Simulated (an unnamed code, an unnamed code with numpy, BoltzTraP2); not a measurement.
**AlN: band edges, effective masses and transport**

How do electrons and holes move in AlN? Find the band edges, their curvature and the transport coefficients against doping.

Main program and level: unnamed code; DFT PBEsol, scalar-relativistic, plane waves, PAW.

Most raw output is cut from this account.

**1. The starting structure**

The structure is cubic, space group F-43m (No. 216). Conventional cell: a = 4.368 Å, b = 4.368 Å, c = 4.368 Å, α = 90.00°, β = 90.00°, γ = 90.00°. Nearest to Al lie 4 N at 1.89 Å. Nearest to N lie 4 Al at 1.89 Å. Farther neighbours and most contacts between anions are not listed.

Structure file:

```cif
data_structure
_symmetry_space_group_name_H-M 'P 1'
_symmetry_Int_Tables_number 1
_cell_length_a 3.0886
_cell_length_b 3.0886
_cell_length_c 3.0886
_cell_angle_alpha 60.000
_cell_angle_beta 60.000
_cell_angle_gamma 60.000
_cell_volume 20.83
loop_
_atom_site_label
_atom_site_type_symbol
_atom_site_fract_x
_atom_site_fract_y
_atom_site_fract_z
_atom_site_occupancy
Al1 Al 0.00000 0.00000 0.00000 1
N2 N 0.25000 0.25000 0.25000 1
```

**2. A first look on a coarse mesh**

A coarse mesh with broad smearing shows cheaply whether there is a gap and how far the cell is from rest. The later settings follow from it.

The input, input.yaml:

```yaml
crystal:
  lattice:
    - [0.0, 2.183994, 2.183994]
    - [2.183994, 0.0, 2.183994]
    - [2.183994, 2.183994, 0.0]
  atoms:
    - { symbol: Al, position: [0.0, 0.0, 0.0] }
    - { symbol: "N", position: [0.25, 0.25, 0.25] }
kpoints:
  mp_grid: { grid: [8, 8, 8] }
hamiltonian:
  xc: pbesol
scf:
  occupations: { method: gaussian, width: 0.05 }
output:
  forces: true
  stress: true
  eigenvalues: true
```

Started as:

```bash
$ dft run input.yaml --threads 4 --pin off --max-ram 9216MiB --backend cpu --events-out ev --progress --plain --runs-dir out
```

Wall time 0.37 s (4 threads of Arm Neoverse V1, shared host); peak memory 0.25 GiB.

This step gave:

```yaml
free_energy: -905.9130 eV
pressure: 1.340 GPa
energy_per_atom: -452.9565 eV
volume_per_atom: 10.42 Å³
vbm_k: 0, 0, 0
cbm_k: 0, -0.5, -0.5
gap_on_the_ground_state_mesh: 3.196 eV
direct_gap_on_the_ground_state_mesh: 4.117 eV
```

The cell starts compressed (1.3 GPa), and the mesh shows a gap of 3.20 eV.

**3. Run at the given cell**

The cell keeps its given size, so that the results do not carry the functional's error in volume. Symmetry or small forces leave the ions in place.

input.yaml, the sections that differ from step 2:

```yaml
kpoints:
  mp_grid: { grid: [10, 10, 10] }
scf:
  occupations: { method: gaussian, width: 0.02 }
output:
  forces: true
  stress: true
  eigenvalues: true
  populations: true
# crystal, hamiltonian: as in step 2
```

The job ended after 0.55 s (4 threads; peak memory 0.27 GiB; 1.6 s of CPU time).

This step gave:

```yaml
free_energy: -905.9132 eV
pressure: 1.349 GPa
energy_per_atom: -452.9566 eV
```

At this level the gap is 3.20 eV on the k-mesh of the self-consistent run, which can miss the band edges.

**4. Bands over the whole zone**

A mesh of 24×24×24 points at fixed density shows where the extrema lie and feeds the interpolation.

input.yaml, the sections that differ from step 3:

```yaml
kpoints:
  mp_grid: { grid: [10, 10, 10] }
  band_path:
    path:
      - [[0.0, 0.0, 0.0], [-0.5, -0.5, 0.0], [-0.375, -0.375, 0.25]]
      - [[-0.375, 0.0, 0.375], [0.0, 0.0, 0.0], [0.0, 0.0, 0.5], [-0.5, -0.25, 0.25], [-0.5, -0.5, 0.0]]
    npoints: 8
scf:
  occupations: { method: gaussian, width: 0.01 }
  n_extra_bands: 8
output:
  eigenvalues: true
  boltztrap: { nscf_kmesh: [24, 24, 24] }
checkpoint:
  read: start.run
  write: ck
  compress: false
  write_wavefunctions: false
  write_every: 100000
# crystal, hamiltonian: as in step 3
```

Run time: 2.3 s. Hardware: 4 threads; peak memory 0.29 GiB.

Numbers from this step:

| Property | Result |
| --- | --- |
| free energy | -905.9131 eV |

The electronic bands at the labelled points (eV, zero at the Fermi level of the run; v1 is the highest filled band, c1 the lowest empty one):

```csv
point,v3,v2,v1,c1
Γ,-1.60,-1.60,-1.60,2.52
halfway,-4.50,-2.58,-2.58,4.28
X,-6.54,-3.39,-3.39,1.60
halfway,-6.37,-4.09,-3.28,2.24
U,-5.89,-5.28,-2.98,3.45
jump to K,-5.89,-5.28,-2.98,3.45
halfway,-5.17,-3.12,-1.80,5.67
Γ,-1.60,-1.60,-1.60,2.52
halfway,-4.88,-1.85,-1.85,4.78
L,-7.50,-2.08,-2.08,5.68
halfway,-6.79,-3.84,-2.73,5.39
W,-5.40,-5.08,-4.33,4.35
halfway,-6.20,-4.02,-3.91,2.86
X,-6.54,-3.39,-3.39,1.60
```

On this path the gap is indirect, 3.20 eV, with the valence top at Γ and the conduction bottom at X. The least direct gap is 4.12 eV.

**5. Curvature at the band edges**

Central differences along 13 directions give the curvature at each extremum. Two step lengths are used, which the caption names.

input.yaml, the sections that differ from step 4:

```yaml
kpoints:
  mp_grid: { grid: [10, 10, 10] }
output:
  eigenvalues: true
  eigenstates:
    kpoints:
      - [0.0, -0.5, -0.5]
      - [0.0, -0.497219252, -0.497219252]
      - [0.002780748, -0.5, -0.497219252]
      - [0.002780748, -0.497219252, -0.5]
      - [0.001966285, -0.498033715, -0.496067429]
      - [-0.001966285, -0.498033715, -0.5]
      - [0.001966285, -0.496067429, -0.498033715]
      - [-0.001966285, -0.5, -0.498033715]
      [... 151 more points cut here ...]
# crystal, hamiltonian, scf, checkpoint: as in step 4
```

Elapsed: 1.2 s, on 4 threads; peak memory 0.26 GiB; 4.2 s of CPU time.

This step gave:

```
gap                             : 3.196 eV
least direct gap at the extrema : 4.117 eV
```

Principal masses from central differences at 0.008 and 0.03 1/Å; none where several bands meet, where no mass tensor could be fitted or where the gap at the point is too small for a parabola. Band extrema:

```
      band  point  k1    k2    k3  valleys in the zone  degeneracy  E - E_VBM (eV)  direct gap there (eV)  m1 (m_e)  m2 (m_e)  m3 (m_e)  DOS mass of one valley (m_e)  conductivity mass (m_e)  non-parabolicity (1/eV)
conduction      X   0  -0.5  -0.5                    3           1           3.196                  4.984     0.318     0.318     0.521                         0.375                    0.366                        -
conduction      Γ   0     0     0                    1           1           4.117                  4.117     0.286     0.286     0.286                         0.286                    0.286                        -
   valence      Γ   0     0     0                    1           3               0                  4.117         -         -         -                             -                        -                        -
```

Cartesian directions of the cell. Directional masses, by row:

| band | point | branch from the edge | offset from the edge (eV) | m along 100 (m_e) | m along 010 (m_e) | m along 001 (m_e) | m along 110 (m_e) | m along 101 (m_e) | m along 011 (m_e) | m along 111 (m_e) |
| --- | --- | --- | --- | --- | --- | --- | --- | --- | --- | --- |
| conduction | X | 1 | 0 | 0.521 | 0.318 | 0.318 | 0.395 | 0.395 | 0.318 | 0.366 |
| conduction | Γ | 1 | 0 | 0.286 | 0.286 | 0.286 | 0.286 | 0.286 | 0.286 | 0.286 |
| valence | Γ | 1 | 0 | 1.43 | 1.43 | 1.43 | - | - | - | 4.35 |
| valence | Γ | 2 | 0 | 1.43 | 1.43 | 1.43 | 1.43 | 1.43 | 1.43 | 4.35 |
| valence | Γ | 3 | 0 | 0.312 | 0.312 | 0.312 | 0.256 | 0.256 | 0.256 | 0.242 |

The band alignment (eV, zero at the valence-band maximum):

```csv
,energy (eV)
conduction X,3.20
conduction Γ,4.12
valence Γ,0.00
valence Γ,0.00
valence Γ,0.00
```

The refined gap is 3.196 eV, within a few meV of the value on the ground-state mesh. The valence top is threefold here, which spin–orbit coupling would split.

**6. Boltzmann transport at constant relaxation time**

The bands are interpolated by star functions and summed on a fine mesh. With rigid bands and one relaxation time τ, the Seebeck coefficient is free of τ and the conductivities scale with it.

This step: DFT PBEsol, scalar-relativistic, plane waves, PAW (unnamed code with numpy post-processing).

Numbers from this step:

* hole density-of-states mass at 300 K: 8.57 m_e, all valleys
* electron density-of-states mass at 300 K: 0.786 m_e, all valleys; rough where light
* gap used: 3.196 eV

Rigid bands, constant relaxation time; rows that the mesh does not resolve are left out; x, y and z agree. Transport, by row, the first 40 of 48 rows:

```
T (K)  doping (cm^-3, + holes)  mu - E_VBM (eV)  S x (uV/K)  sigma/tau x (1/(Ω m s))  kappa_e/tau x (W/(m K s))  S² sigma/tau x (W/(m K² s))  R_H, B along z (cm³/C)  Lorenz number (1e-8 V²/K²)  conductivity mass (m_e)  minority/majority carriers  mean S with tau ~ 1/DOS (uV/K)
  300                 -1.00e21             3.63       -24.7                  6.67e19                    4.82e14                      4.07e10                -0.00613                        2.41                    0.423                    6.50e-62                             -13
  300                 -3.00e20            3.395       -52.6                  2.14e19                    1.50e14                      5.94e10                 -0.0205                        2.33                    0.394                    1.90e-57                           -33.5
  300                 -1.00e20            3.288      -101.8                  7.38e18                    4.74e13                      7.65e10                 -0.0612                        2.14                    0.382                    3.60e-55                           -71.5
  300                 -3.00e19            3.225      -181.3                  2.25e18                    1.33e13                      7.39e10                  -0.204                        1.97                    0.376                    1.40e-53                          -142.9
  300                 -1.00e19            3.187      -267.8                  7.53e17                    4.27e12                      5.40e10                   -0.61                        1.89                    0.374                    1.90e-52                          -225.4
  300                 -3.00e18            3.152      -368.4                  2.26e17                    1.26e12                      3.07e10                   -2.03                        1.86                    0.374                    2.40e-51                          -324.5
  300                 -1.00e18            3.122      -462.2                  7.55e16                    4.19e11                      1.61e10                    -6.1                        1.85                    0.373                    2.20e-50                          -417.8
  300                 -1.00e17            3.062      -660.2                  7.55e15                    4.18e10                       3.29e9                     -61                        1.85                    0.373                    2.30e-48                          -615.6
  300                  1.00e17           0.2261       933.9                  2.20e15                    1.09e10                       1.92e9                    45.1                        1.65                     1.28                    2.30e-48                           900.7
  300                  1.00e18           0.1666       735.4                  2.20e16                    1.09e11                      1.19e10                    4.51                        1.65                     1.28                    2.30e-50                           702.3
  300                  3.00e18           0.1381       640.8                  6.61e16                    3.27e11                      2.72e10                     1.5                        1.65                     1.28                    2.50e-51                           607.7
  300                  1.00e19           0.1069       537.2                  2.20e17                    1.09e12                      6.36e10                   0.451                        1.65                     1.28                    2.20e-52                           504.2
  300                  3.00e19           0.0781       442.8                  6.60e17                    3.28e12                      1.29e11                    0.15                        1.66                     1.28                    2.50e-53                           410.2
  300                  1.00e20           0.0458       340.1                  2.19e18                    1.10e13                      2.53e11                  0.0448                        1.67                     1.29                    2.10e-54                           308.6
  300                  3.00e20           0.0138       248.3                  6.46e18                    3.33e13                      3.99e11                  0.0147                        1.71                     1.31                    2.00e-55                           219.7
  300                  1.00e21          -0.0302       153.7                  2.07e19                    1.15e14                      4.90e11                 0.00429                        1.85                     1.36                    1.10e-56                           131.4
  600                 -1.00e21            3.625       -48.8                  6.63e19                    9.28e14                      1.58e11                -0.00614                        2.33                    0.425                    5.30e-31                           -27.6
  600                 -3.00e20            3.385       -99.6                  2.12e19                    2.73e14                      2.10e11                 -0.0205                        2.15                    0.398                    1.80e-28                           -67.9
  600                 -1.00e20            3.266      -170.3                  7.26e18                    8.61e13                      2.11e11                 -0.0612                        1.98                    0.388                    5.60e-27                          -130.6
  600                 -3.00e19            3.179        -264                  2.20e18                    2.49e13                      1.53e11                  -0.204                        1.89                    0.384                    9.80e-26                          -219.8
  600                 -1.00e19            3.116      -355.5                  7.36e17                    8.19e12                      9.30e10                  -0.612                        1.86                    0.383                    1.00e-24                          -309.8
  600                 -3.00e18            3.051      -458.2                  2.21e17                    2.45e12                      4.64e10                   -2.04                        1.84                    0.382                    1.20e-23                          -411.9
  600                 -1.00e18            2.994      -552.5                  7.37e16                    8.14e11                      2.25e10                   -6.12                        1.84                    0.382                    1.10e-22                          -506.1
  600                 -1.00e17            2.874      -750.8                  7.37e15                    8.14e10                       4.16e9                   -61.2                        1.84                    0.382                    1.10e-20                          -704.3
  600                  1.00e17            0.497        1014                  2.02e15                    2.03e10                       2.08e9                      43                        1.68                     1.39                    1.10e-20                           985.2
  600                  1.00e18            0.378         816                  2.02e16                    2.03e11                      1.35e10                     4.3                        1.68                     1.39                    1.10e-22                           786.8
  600                  3.00e18           0.3211       721.3                  6.07e16                    6.11e11                      3.16e10                    1.43                        1.68                     1.39                    1.20e-23                           692.1
  600                  1.00e19           0.2588       617.6                  2.02e17                    2.04e12                      7.72e10                    0.43                        1.68                     1.39                    1.10e-24                           588.5
  600                  3.00e19           0.2017       523.1                  6.07e17                    6.11e12                      1.66e11                   0.143                        1.68                     1.39                    1.20e-25                           493.9
  600                  1.00e20           0.1384       419.7                  2.02e18                    2.04e13                      3.56e11                  0.0429                        1.69                      1.4                    1.10e-26                           390.8
  600                  3.00e20           0.0787         326                  6.03e18                    6.17e13                      6.41e11                  0.0143                        1.71                      1.4                    1.10e-27                           297.7
  600                  1.00e21           0.0061       225.8                  1.98e19                    2.11e14                      1.01e12                 0.00424                        1.78                     1.42                    8.10e-29                           198.9
  900                 -1.00e21            3.616       -71.9                  6.57e19                    1.33e15                      3.40e11                -0.00615                        2.24                    0.429                    1.40e-20                           -42.8
  900                 -3.00e20            3.366      -137.5                  2.09e19                    3.84e14                      3.96e11                 -0.0205                        2.04                    0.404                    1.20e-18                           -98.9
  900                 -1.00e20            3.228      -217.3                  7.13e18                    1.23e14                      3.37e11                 -0.0613                        1.92                    0.395                    2.10e-17                          -173.2
  900                 -3.00e19            3.116      -315.2                  2.16e18                    3.61e13                      2.14e11                  -0.204                        1.86                    0.392                    3.00e-16                          -268.5
  900                 -1.00e19            3.025      -408.2                  7.20e17                    1.20e13                      1.20e11                  -0.613                        1.84                    0.391                    2.90e-15                          -360.6
  900                 -3.00e18            2.929      -511.3                  2.16e17                    3.58e12                      5.66e10                   -2.04                        1.84                    0.391                    3.30e-14                          -463.4
  900                 -1.00e18            2.844      -605.8                  7.21e16                    1.19e12                      2.65e10                   -6.13                        1.84                    0.391                    3.00e-13                          -557.8
  900                 -1.00e17            2.665      -804.2                  7.21e15                    1.19e11                       4.66e9                   -61.3                        1.83                    0.391                    3.00e-11                          -756.1
```

Mean of the diagonal. The Seebeck coefficient by p-type doping:

| p-type doping (cm^-3) | 300 K (μV/K) | 600 K (μV/K) | 900 K (μV/K) |
| --- | --- | --- | --- |
| 1.0e17 | 934 | 1014 | 1063 |
| 1.0e18 | 735 | 816 | 865 |
| 3.0e18 | 641 | 721 | 770 |
| 1.0e19 | 537 | 618 | 666 |
| 3.0e19 | 443 | 523 | 572 |
| 1.0e20 | 340 | 420 | 468 |
| 3.0e20 | 248 | 326 | 374 |
| 1.0e21 | 154 | 226 | 273 |

The density of states by energy, zero at the valence-band maximum; read off at these points:

energy (eV), density of states (states/eV/cell) and a bar:
```
    -1.40       1.64 ##########################
    -1.20       1.66 ##########################
    -1.00       1.69 ###########################
    -0.80       1.76 ############################
    -0.60       1.85 #############################
    -0.54       1.91 ##############################
    -0.40       1.40 ######################
    -0.20       0.98 ###############
     0.00       0.24 ####
     0.20       0.00 
     0.40       0.00 
     0.60       0.00 
     0.80       0.00 
     1.00       0.00 
     1.20       0.00 
     1.40       0.00 
     1.60       0.00 
     1.80       0.00 
     2.00       0.00 
     2.20       0.00 
     2.40       0.00 
     2.60       0.00 
     2.80       0.00 
     3.00       0.00 
     3.20       0.01 
     3.40       0.05 #
     3.60       0.07 #
     3.80       0.10 ##
     4.00       0.12 ##
     4.20       0.15 ##
     4.40       0.18 ###
     4.60       0.21 ###
```

Settings: bands on 24×24×24 points, 2526 star functions (5 a point), sums on 120×120×120; no shift of the gap.

The thermal density-of-states mass of electrons, 0.79 mₑ, agrees with 0.78 mₑ from the curvature and the valley count.

[end of part 1 of 2]

[Launcher and loader lines and one remark on files are left out of these logs.]

[Logs are printed without paths, hosts, clocks, repeated set-up lines and the standing remarks that a program may print on its own settings, such as how far it seeks lower states.]

[Hosts, paths, dates, database ids (printed as entryN), source tags and the programs' standing remarks are cut or masked in the printed files.]
